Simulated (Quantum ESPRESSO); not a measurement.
# ScF3 (Pm-3m): a volume series of phonon spectra, part 2 of 8

Aim: how the vibrations of ScF3 shift with volume, and the expansion that follows.

What experiment has found for this phase:
- volume expansion coefficient -24 1e-6/K near room temperature (given in “Descriptors for thermal expansion in solids”, 2017, arXiv:1701.03966)

Quantum ESPRESSO 7.5; DFT LDA, scalar-relativistic, plane waves, GBRV ultrasoft pseudopotentials.

So far. Step 2 (A first coarse run): The start is under -2.9 GPa at this level and looks like an insulator or semiconductor on this mesh.

## 3. Relaxation

The vibrations must be taken about the equilibrium of this functional, not about the starting cell, so the structure is relaxed.

Input file relax.in:

```
&control
   calculation = 'vc-relax'
   prefix = 'x'
   outdir = './tmp'
   pseudo_dir = './pseudo'
   tprnfor = .true.
   tstress = .true.
   forc_conv_thr = 2.0d-05
   etot_conv_thr = 1.0d-07
   nstep = 40
/
&system
   ibrav = 0
   nat = 4
   ntyp = 2
   ecutwfc = 45.0
   ecutrho = 270.0
   occupations = 'fixed'
   nbnd = 18
/
&electrons
   conv_thr = 1.0d-11
   mixing_beta = 0.7
   electron_maxstep = 100
/
&ions
/
&cell
   press_conv_thr = 0.1
/
ATOMIC_SPECIES
 Sc     44.9559  Sc.upf
 F      18.9984  F.upf
CELL_PARAMETERS angstrom
     4.012450000    0.000000000    0.000000000
     0.000000000    4.012450000    0.000000000
     0.000000000    0.000000000    4.012450000
ATOMIC_POSITIONS crystal
 Sc     0.000000000   0.000000000   0.000000000
 F      0.500000000   0.000000000   0.000000000
 F      0.000000000   0.500000000   0.000000000
 F      0.000000000   0.000000000   0.500000000
K_POINTS automatic
 6 6 6 0 0 0
```

Started as:

```console
$ OMP_NUM_THREADS=1 mpirun -n 8 pw.x -nk 8 -in relax.in > relax.out
```

What it wrote:

```text
[banner, memory and clock lines left out]
Program PWSCF v.7.5

     Message from routine setup:
     using ibrav=0 with symmetry is DISCOURAGED, use correct ibrav instead

     G-vector sticks info

     bravais-lattice index     =            0
     lattice parameter (alat)  =       7.5824  a.u.
     unit-cell volume          =     435.9388 (a.u.)^3
     number of atoms/cell      =            4
     number of atomic types    =            2
     number of electrons       =        32.00
     number of Kohn-Sham states=           18
     kinetic-energy cutoff     =      45.0000  Ry
     charge density cutoff     =     270.0000  Ry
     scf convergence threshold =      1.0E-11
     mixing beta               =       0.7000
     number of iterations used =            8  plain     mixing
     energy convergence thresh.=      1.0E-07
     force convergence thresh. =      2.0E-05
     press convergence thresh. =      1.0E-01
     Exchange-correlation=  SLA  PZ   NOGX NOGC
                           (   1   1   0   0   0   0   0)
     nstep                     =           40

     celldm(1)=   7.582432  celldm(2)=   0.000000  celldm(3)=   0.000000
     celldm(4)=   0.000000  celldm(5)=   0.000000  celldm(6)=   0.000000

     crystal axes: (cart. coord. in units of alat)
               a(1) = (   1.000000   0.000000   0.000000 )
               a(2) = (   0.000000   1.000000   0.000000 )
               a(3) = (   0.000000   0.000000   1.000000 )

     reciprocal axes: (cart. coord. in units 2 pi/alat)
               b(1) = (  1.000000  0.000000  0.000000 )
               b(2) = (  0.000000  1.000000  0.000000 )
               b(3) = (  0.000000  0.000000  1.000000 )

     PseudoPot. # 1 for Sc read from file:
     ./pseudo/Sc.upf
     Pseudo is Ultrasoft + core correction, Zval = 11.0
     Using radial grid of  849 points,  6 beta functions with:
                l(1) =   0
                l(2) =   0
                l(3) =   1
                l(4) =   1
                l(5) =   2
                l(6) =   2
     Q(r) pseudized with  6 coefficients,  rinner =    1.200   1.200   1.200
                                                       1.200   1.200

     PseudoPot. # 2 for F  read from file:
     ./pseudo/F.upf
     Pseudo is Ultrasoft, Zval =  7.0
     Using radial grid of  799 points,  4 beta functions with:
                l(1) =   0
                l(2) =   0
                l(3) =   1
                l(4) =   1
     Q(r) pseudized with  8 coefficients,  rinner =    0.950   0.950   0.950

     atomic species   valence    mass     pseudopotential
     Sc               11.00    44.95590     Sc( 1.00)
     F                 7.00    18.99840     F ( 1.00)

     48 Sym. Ops., with inversion, found

   Cartesian axes

     site n.     atom                  positions (alat units)
         1        Sc     tau(   1) = (   0.0000000   0.0000000   0.0000000  )
         2        F      tau(   2) = (   0.5000000   0.0000000   0.0000000  )
         3        F      tau(   3) = (   0.0000000   0.5000000   0.0000000  )
         4        F      tau(   4) = (   0.0000000   0.0000000   0.5000000  )

     number of k points=    20
                       cart. coord. in units 2pi/alat
        k(    1) = (   0.0000000   0.0000000   0.0000000), wk =   0.0092593
        k(    2) = (   0.0000000   0.0000000   0.1666667), wk =   0.0555556
        k(    3) = (   0.0000000   0.0000000   0.3333333), wk =   0.0555556
        k(    4) = (   0.0000000   0.0000000  -0.5000000), wk =   0.0277778
        k(    5) = (   0.0000000   0.1666667   0.1666667), wk =   0.1111111
        k(    6) = (   0.0000000   0.1666667   0.3333333), wk =   0.2222222
        k(    7) = (   0.0000000   0.1666667  -0.5000000), wk =   0.1111111
        k(    8) = (   0.0000000   0.3333333   0.3333333), wk =   0.1111111
        k(    9) = (   0.0000000   0.3333333  -0.5000000), wk =   0.1111111
        k(   10) = (   0.0000000  -0.5000000  -0.5000000), wk =   0.0277778
        k(   11) = (   0.1666667   0.1666667   0.1666667), wk =   0.0740741
        k(   12) = (   0.1666667   0.1666667   0.3333333), wk =   0.2222222
        k(   13) = (   0.1666667   0.1666667  -0.5000000), wk =   0.1111111
        k(   14) = (   0.1666667   0.3333333   0.3333333), wk =   0.2222222
        k(   15) = (   0.1666667   0.3333333  -0.5000000), wk =   0.2222222
        k(   16) = (   0.1666667  -0.5000000  -0.5000000), wk =   0.0555556
[...]
Dense  grid:    32675 G-vectors     FFT dimensions: (  40,  40,  40)

     Smooth grid:    17845 G-vectors     FFT dimensions: (  36,  36,  36)

     Initial potential from superposition of free atoms

     starting charge      31.9980, renormalised to      32.0000
     Starting wfcs are   25 randomized atomic wfcs

     per-process dynamical memory:    28.8 Mb

     Self-consistent Calculation

     iteration #  1     ecut=    45.00 Ry     beta= 0.70
     Davidson diagonalization with overlap
     ethr =  1.00E-02,  avg # of iterations =  1.0

     total energy              =    -240.37853091 Ry
     estimated scf accuracy    <       0.60138658 Ry

     iteration #  2     ecut=    45.00 Ry     beta= 0.70
     Davidson diagonalization with overlap
     ethr =  1.88E-03,  avg # of iterations =  3.9

     total energy              =    -240.43628922 Ry
     estimated scf accuracy    <       1.07121464 Ry

     iteration #  3     ecut=    45.00 Ry     beta= 0.70
     Davidson diagonalization with overlap
     ethr =  1.88E-03,  avg # of iterations =  3.9

     total energy              =    -240.66609542 Ry
     estimated scf accuracy    <       0.01135853 Ry

     iteration #  4     ecut=    45.00 Ry     beta= 0.70
     Davidson diagonalization with overlap
     ethr =  3.55E-05,  avg # of iterations =  3.3

     total energy              =    -240.66787641 Ry
     estimated scf accuracy    <       0.00134035 Ry

     iteration #  5     ecut=    45.00 Ry     beta= 0.70
     Davidson diagonalization with overlap
     ethr =  4.19E-06,  avg # of iterations =  3.9

     total energy              =    -240.66830857 Ry
     estimated scf accuracy    <       0.00015374 Ry

     iteration #  6     ecut=    45.00 Ry     beta= 0.70
     Davidson diagonalization with overlap
     ethr =  4.80E-07,  avg # of iterations =  3.5

     total energy              =    -240.66833948 Ry
     estimated scf accuracy    <       0.00000042 Ry

     iteration #  7     ecut=    45.00 Ry     beta= 0.70
     Davidson diagonalization with overlap
     ethr =  1.30E-09,  avg # of iterations =  4.4

     total energy              =    -240.66834047 Ry
[...]
l(2) =   0
                l(3) =   1
                l(4) =   1
                l(5) =   2
                l(6) =   2
     Q(r) pseudized with  6 coefficients,  rinner =    1.200   1.200   1.200
[...]
PseudoPot. # 2 for F  read from file:
     ./pseudo/F.upf
     Pseudo is Ultrasoft, Zval =  7.0
     Using radial grid of  799 points,  4 beta functions with:
                l(1) =   0
                l(2) =   0
                l(3) =   1
                l(4) =   1
     Q(r) pseudized with  8 coefficients,  rinner =    0.950   0.950   0.950

     atomic species   valence    mass     pseudopotential
     Sc               11.00    44.95590     Sc( 1.00)
     F                 7.00    18.99840     F ( 1.00)

     48 Sym. Ops., with inversion, found

   Cartesian axes

     site n.     atom                  positions (alat units)
         1        Sc     tau(   1) = (   0.0000000   0.0000000   0.0000000  )
         2        F      tau(   2) = (   0.4950667   0.0000000   0.0000000  )
         3        F      tau(   3) = (   0.0000000   0.4950667   0.0000000  )
         4        F      tau(   4) = (   0.0000000   0.0000000   0.4950667  )

     number of k points=    20
                       cart. coord. in units 2pi/alat
[...]
k(   13) = (   0.1683275   0.1683275  -0.5049825), wk =   0.1111111
        k(   14) = (   0.1683275   0.3366550   0.3366550), wk =   0.2222222
        k(   15) = (   0.1683275   0.3366550  -0.5049825), wk =   0.2222222
        k(   16) = (   0.1683275  -0.5049825  -0.5049825), wk =   0.0555556
        k(   17) = (   0.3366550   0.3366550   0.3366550), wk =   0.0740741
        k(   18) = (   0.3366550   0.3366550  -0.5049825), wk =   0.1111111
        k(   19) = (   0.3366550  -0.5049825  -0.5049825), wk =   0.0555556
        k(   20) = (  -0.5049825  -0.5049825  -0.5049825), wk =   0.0092593

     Dense  grid:    31559 G-vectors     FFT dimensions: (  40,  40,  40)

     Smooth grid:    17077 G-vectors     FFT dimensions: (  36,  36,  36)

     Initial potential from superposition of free atoms

     starting charge      31.9980, renormalised to      32.0000
     Starting wfcs are   25 randomized atomic wfcs

     per-process dynamical memory:    43.2 Mb

     Self-consistent Calculation

[...]
total energy              =    -240.66963198 Ry
[...]
iteration #  7     ecut=    45.00 Ry     beta= 0.70
     Davidson diagonalization with overlap
     ethr =  1.86E-09,  avg # of iterations =  4.3

     total energy              =    -240.66963298 Ry
     estimated scf accuracy    <       0.00000028 Ry

     iteration #  8     ecut=    45.00 Ry     beta= 0.70
     Davidson diagonalization with overlap
     ethr =  8.68E-10,  avg # of iterations =  2.5

     total energy              =    -240.66963300 Ry
     estimated scf accuracy    <       0.00000002 Ry

     iteration #  9     ecut=    45.00 Ry     beta= 0.70
     Davidson diagonalization with overlap
     ethr =  5.38E-11,  avg # of iterations =  4.3

     total energy              =    -240.66963301 Ry
     estimated scf accuracy    <       0.00000001 Ry

     iteration # 10     ecut=    45.00 Ry     beta= 0.70
     Davidson diagonalization with overlap
     ethr =  3.87E-11,  avg # of iterations =  2.8

     total energy              =    -240.66963301 Ry
     estimated scf accuracy    <          7.7E-10 Ry

     iteration # 11     ecut=    45.00 Ry     beta= 0.70
     Davidson diagonalization with overlap
     ethr =  2.40E-12,  avg # of iterations =  3.9

     total energy              =    -240.66963301 Ry
     estimated scf accuracy    <          7.2E-11 Ry

     iteration # 12     ecut=    45.00 Ry     beta= 0.70
     Davidson diagonalization with overlap
     ethr =  2.26E-13,  avg # of iterations =  2.0

     total energy              =    -240.66963301 Ry
     estimated scf accuracy    <          9.9E-12 Ry

     iteration # 13     ecut=    45.00 Ry     beta= 0.70
     Davidson diagonalization with overlap
     ethr =  1.00E-13,  avg # of iterations =  2.9

     total energy              =    -240.66963301 Ry
     estimated scf accuracy    <          5.5E-13 Ry

     iteration # 14     ecut=    45.00 Ry     beta= 0.70
     Davidson diagonalization with overlap
     ethr =  1.00E-13,  avg # of iterations =  1.0

     End of self-consistent calculation

[...]
k = 0.0000 0.0000 0.3367 (  2156 PWs)   bands (ev):

[...]
k = 0.0000 0.0000-0.5050 (  2104 PWs)   bands (ev):

[...]
k = 0.0000 0.1683 0.1683 (  2155 PWs)   bands (ev):

[...]
k = 0.0000 0.1683 0.3367 (  2157 PWs)   bands (ev):

[...]
k = 0.0000 0.1683-0.5050 (  2144 PWs)   bands (ev):

[...]
k = 0.0000 0.3367 0.3367 (  2152 PWs)   bands (ev):

[...]
k = 0.0000 0.3367-0.5050 (  2148 PWs)   bands (ev):

[...]
k = 0.0000-0.5050-0.5050 (  2160 PWs)   bands (ev):

[...]
k = 0.1683 0.1683 0.1683 (  2148 PWs)   bands (ev):

[...]
k = 0.1683 0.1683 0.3367 (  2166 PWs)   bands (ev):

[...]
k = 0.1683 0.1683-0.5050 (  2142 PWs)   bands (ev):

[...]
6.4579   7.0978

          k = 0.1683 0.3367 0.3367 (  2154 PWs)   bands (ev):

[...]
6.8851   6.9108

          k = 0.1683 0.3367-0.5050 (  2160 PWs)   bands (ev):

[...]
6.9085   7.1300

          k = 0.1683-0.5050-0.5050 (  2164 PWs)   bands (ev):

[...]
7.1408   7.1408

          k = 0.3367 0.3367 0.3367 (  2151 PWs)   bands (ev):

   -45.5648 -24.9621 -24.9583 -24.9583 -19.2158 -19.1437 -19.1437  -3.1476
    -3.1183  -3.1183  -2.5351  -2.4478  -2.4478  -0.6512  -0.6512  -0.5685
     7.2621   7.3040

          k = 0.3367 0.3367-0.5050 (  2178 PWs)   bands (ev):

   -45.5633 -25.0725 -24.9592 -24.9567 -19.1903 -19.1423 -18.9196  -3.5453
    -3.1255  -3.1084  -2.6907  -2.6195  -2.4642  -0.6226  -0.5666  -0.5005
     7.3006   7.4820

          k = 0.3367-0.5050-0.5050 (  2160 PWs)   bands (ev):

   -45.5617 -25.0708 -25.0708 -24.9563 -19.1649 -18.9182 -18.9182  -3.5626
    -3.5207  -3.1070  -2.8320  -2.6408  -2.6408  -0.5323  -0.5323  -0.4083
     7.5087   7.5087

          k =-0.5050-0.5050-0.5050 (  2176 PWs)   bands (ev):

   -45.5602 -25.0691 -25.0691 -25.0691 -18.9168 -18.9168 -18.9168  -3.5773
    -3.5187  -3.5187  -2.8171  -2.8171  -2.8171  -0.4070  -0.4070  -0.4070
     7.7049   7.7049

     highest occupied, lowest unoccupied level (ev):    -0.4070    5.9511

!    total energy              =    -240.66963301 Ry
     estimated scf accuracy    <          5.4E-14 Ry

     The total energy is the sum of the following terms:
     one-electron contribution =    -163.44023652 Ry
     hartree contribution      =      93.48547636 Ry
     xc contribution           =     -40.71655673 Ry
     ewald contribution        =    -129.99831612 Ry

     convergence has been achieved in  14 iterations

     Forces acting on atoms (cartesian axes, Ry/au):

     atom    1 type  1   force =     0.00000000    0.00000000    0.00000000
     atom    2 type  2   force =     0.00000000    0.00000000    0.00000000
     atom    3 type  2   force =     0.00000000    0.00000000    0.00000000
     atom    4 type  2   force =     0.00000000    0.00000000    0.00000000

     Total force =     0.000000     Total SCF correction =     0.000000

     Computing stress (Cartesian axis) and pressure

          total   stress  (Ry/bohr**3)                   (kbar)     P=       -0.14
  -0.00000093   0.00000000   0.00000000           -0.14        0.00        0.00
   0.00000000  -0.00000093   0.00000000            0.00       -0.14        0.00
   0.00000000   0.00000000  -0.00000093            0.00        0.00       -0.14

     XML data file, charge density, pseudopotentials, collected wavefunctions
```

Elapsed: 17 s, on 8 MPI ranks of Arm Neoverse V1, shared host.

Step by step:

```
step  energy less that of the first step (eV)  largest force (eV/Å)  volume (Å³)
   1                                   0.0000                0.0000        64.60
   2                                  -0.0135                0.0000        63.62
   3                                  -0.0177                0.0000        62.66
   4                                  -0.0178                0.0000        62.71
   5                                  -0.0178                0.0000        62.71
   6                                  -0.0176                0.0000        62.71
```

```
conventional cell, symmetrised  before  after  change
                         a (Å)   4.012  3.973  -1.0 %
                         b (Å)   4.012  3.973  -1.0 %
                         c (Å)   4.012  3.973  -1.0 %
              volume (Å³/atom)   16.15  15.68  -2.9 %
```

Final coordinates:

```cif
data_structure
_symmetry_space_group_name_H-M 'P 1'
_symmetry_Int_Tables_number 1
_cell_length_a 3.9729
_cell_length_b 3.9729
_cell_length_c 3.9729
_cell_angle_alpha 90.000
_cell_angle_beta 90.000
_cell_angle_gamma 90.000
_cell_volume 62.71
loop_
_atom_site_label
_atom_site_type_symbol
_atom_site_fract_x
_atom_site_fract_y
_atom_site_fract_z
_atom_site_occupancy
Sc1 Sc 0.00000 0.00000 0.00000 1
F2 F 0.50000 0.00000 0.00000 1
F3 F 0.00000 0.50000 0.00000 1
F4 F 0.00000 0.00000 0.50000 1
```

This step gave:

```
volume per atom   : 15.68 Å³
pressure          : -0.01400 GPa
gap on the k-mesh : 6.358 eV
```

After the last step pw.x solved the final cell once more on a basis chosen for it, which moves the energy without moving the atoms.

(Part 2 of 8 ends here.)

[Logs are printed without paths, hosts, clocks, repeated set-up lines and the standing remarks that a program may print on its own settings, such as how far it seeks lower states.]

[Hosts, paths, dates, database ids (printed as entryN), source tags and the programs' standing remarks are cut or masked in the printed files.]

[A step with changed settings may run another functional than the one named; its input shows which.]

[Pressures of single members of a volume series are the stress at the run's cutoff; with an incomplete basis they can lie off −dE/dV of the same runs, and they are not shown converged.]
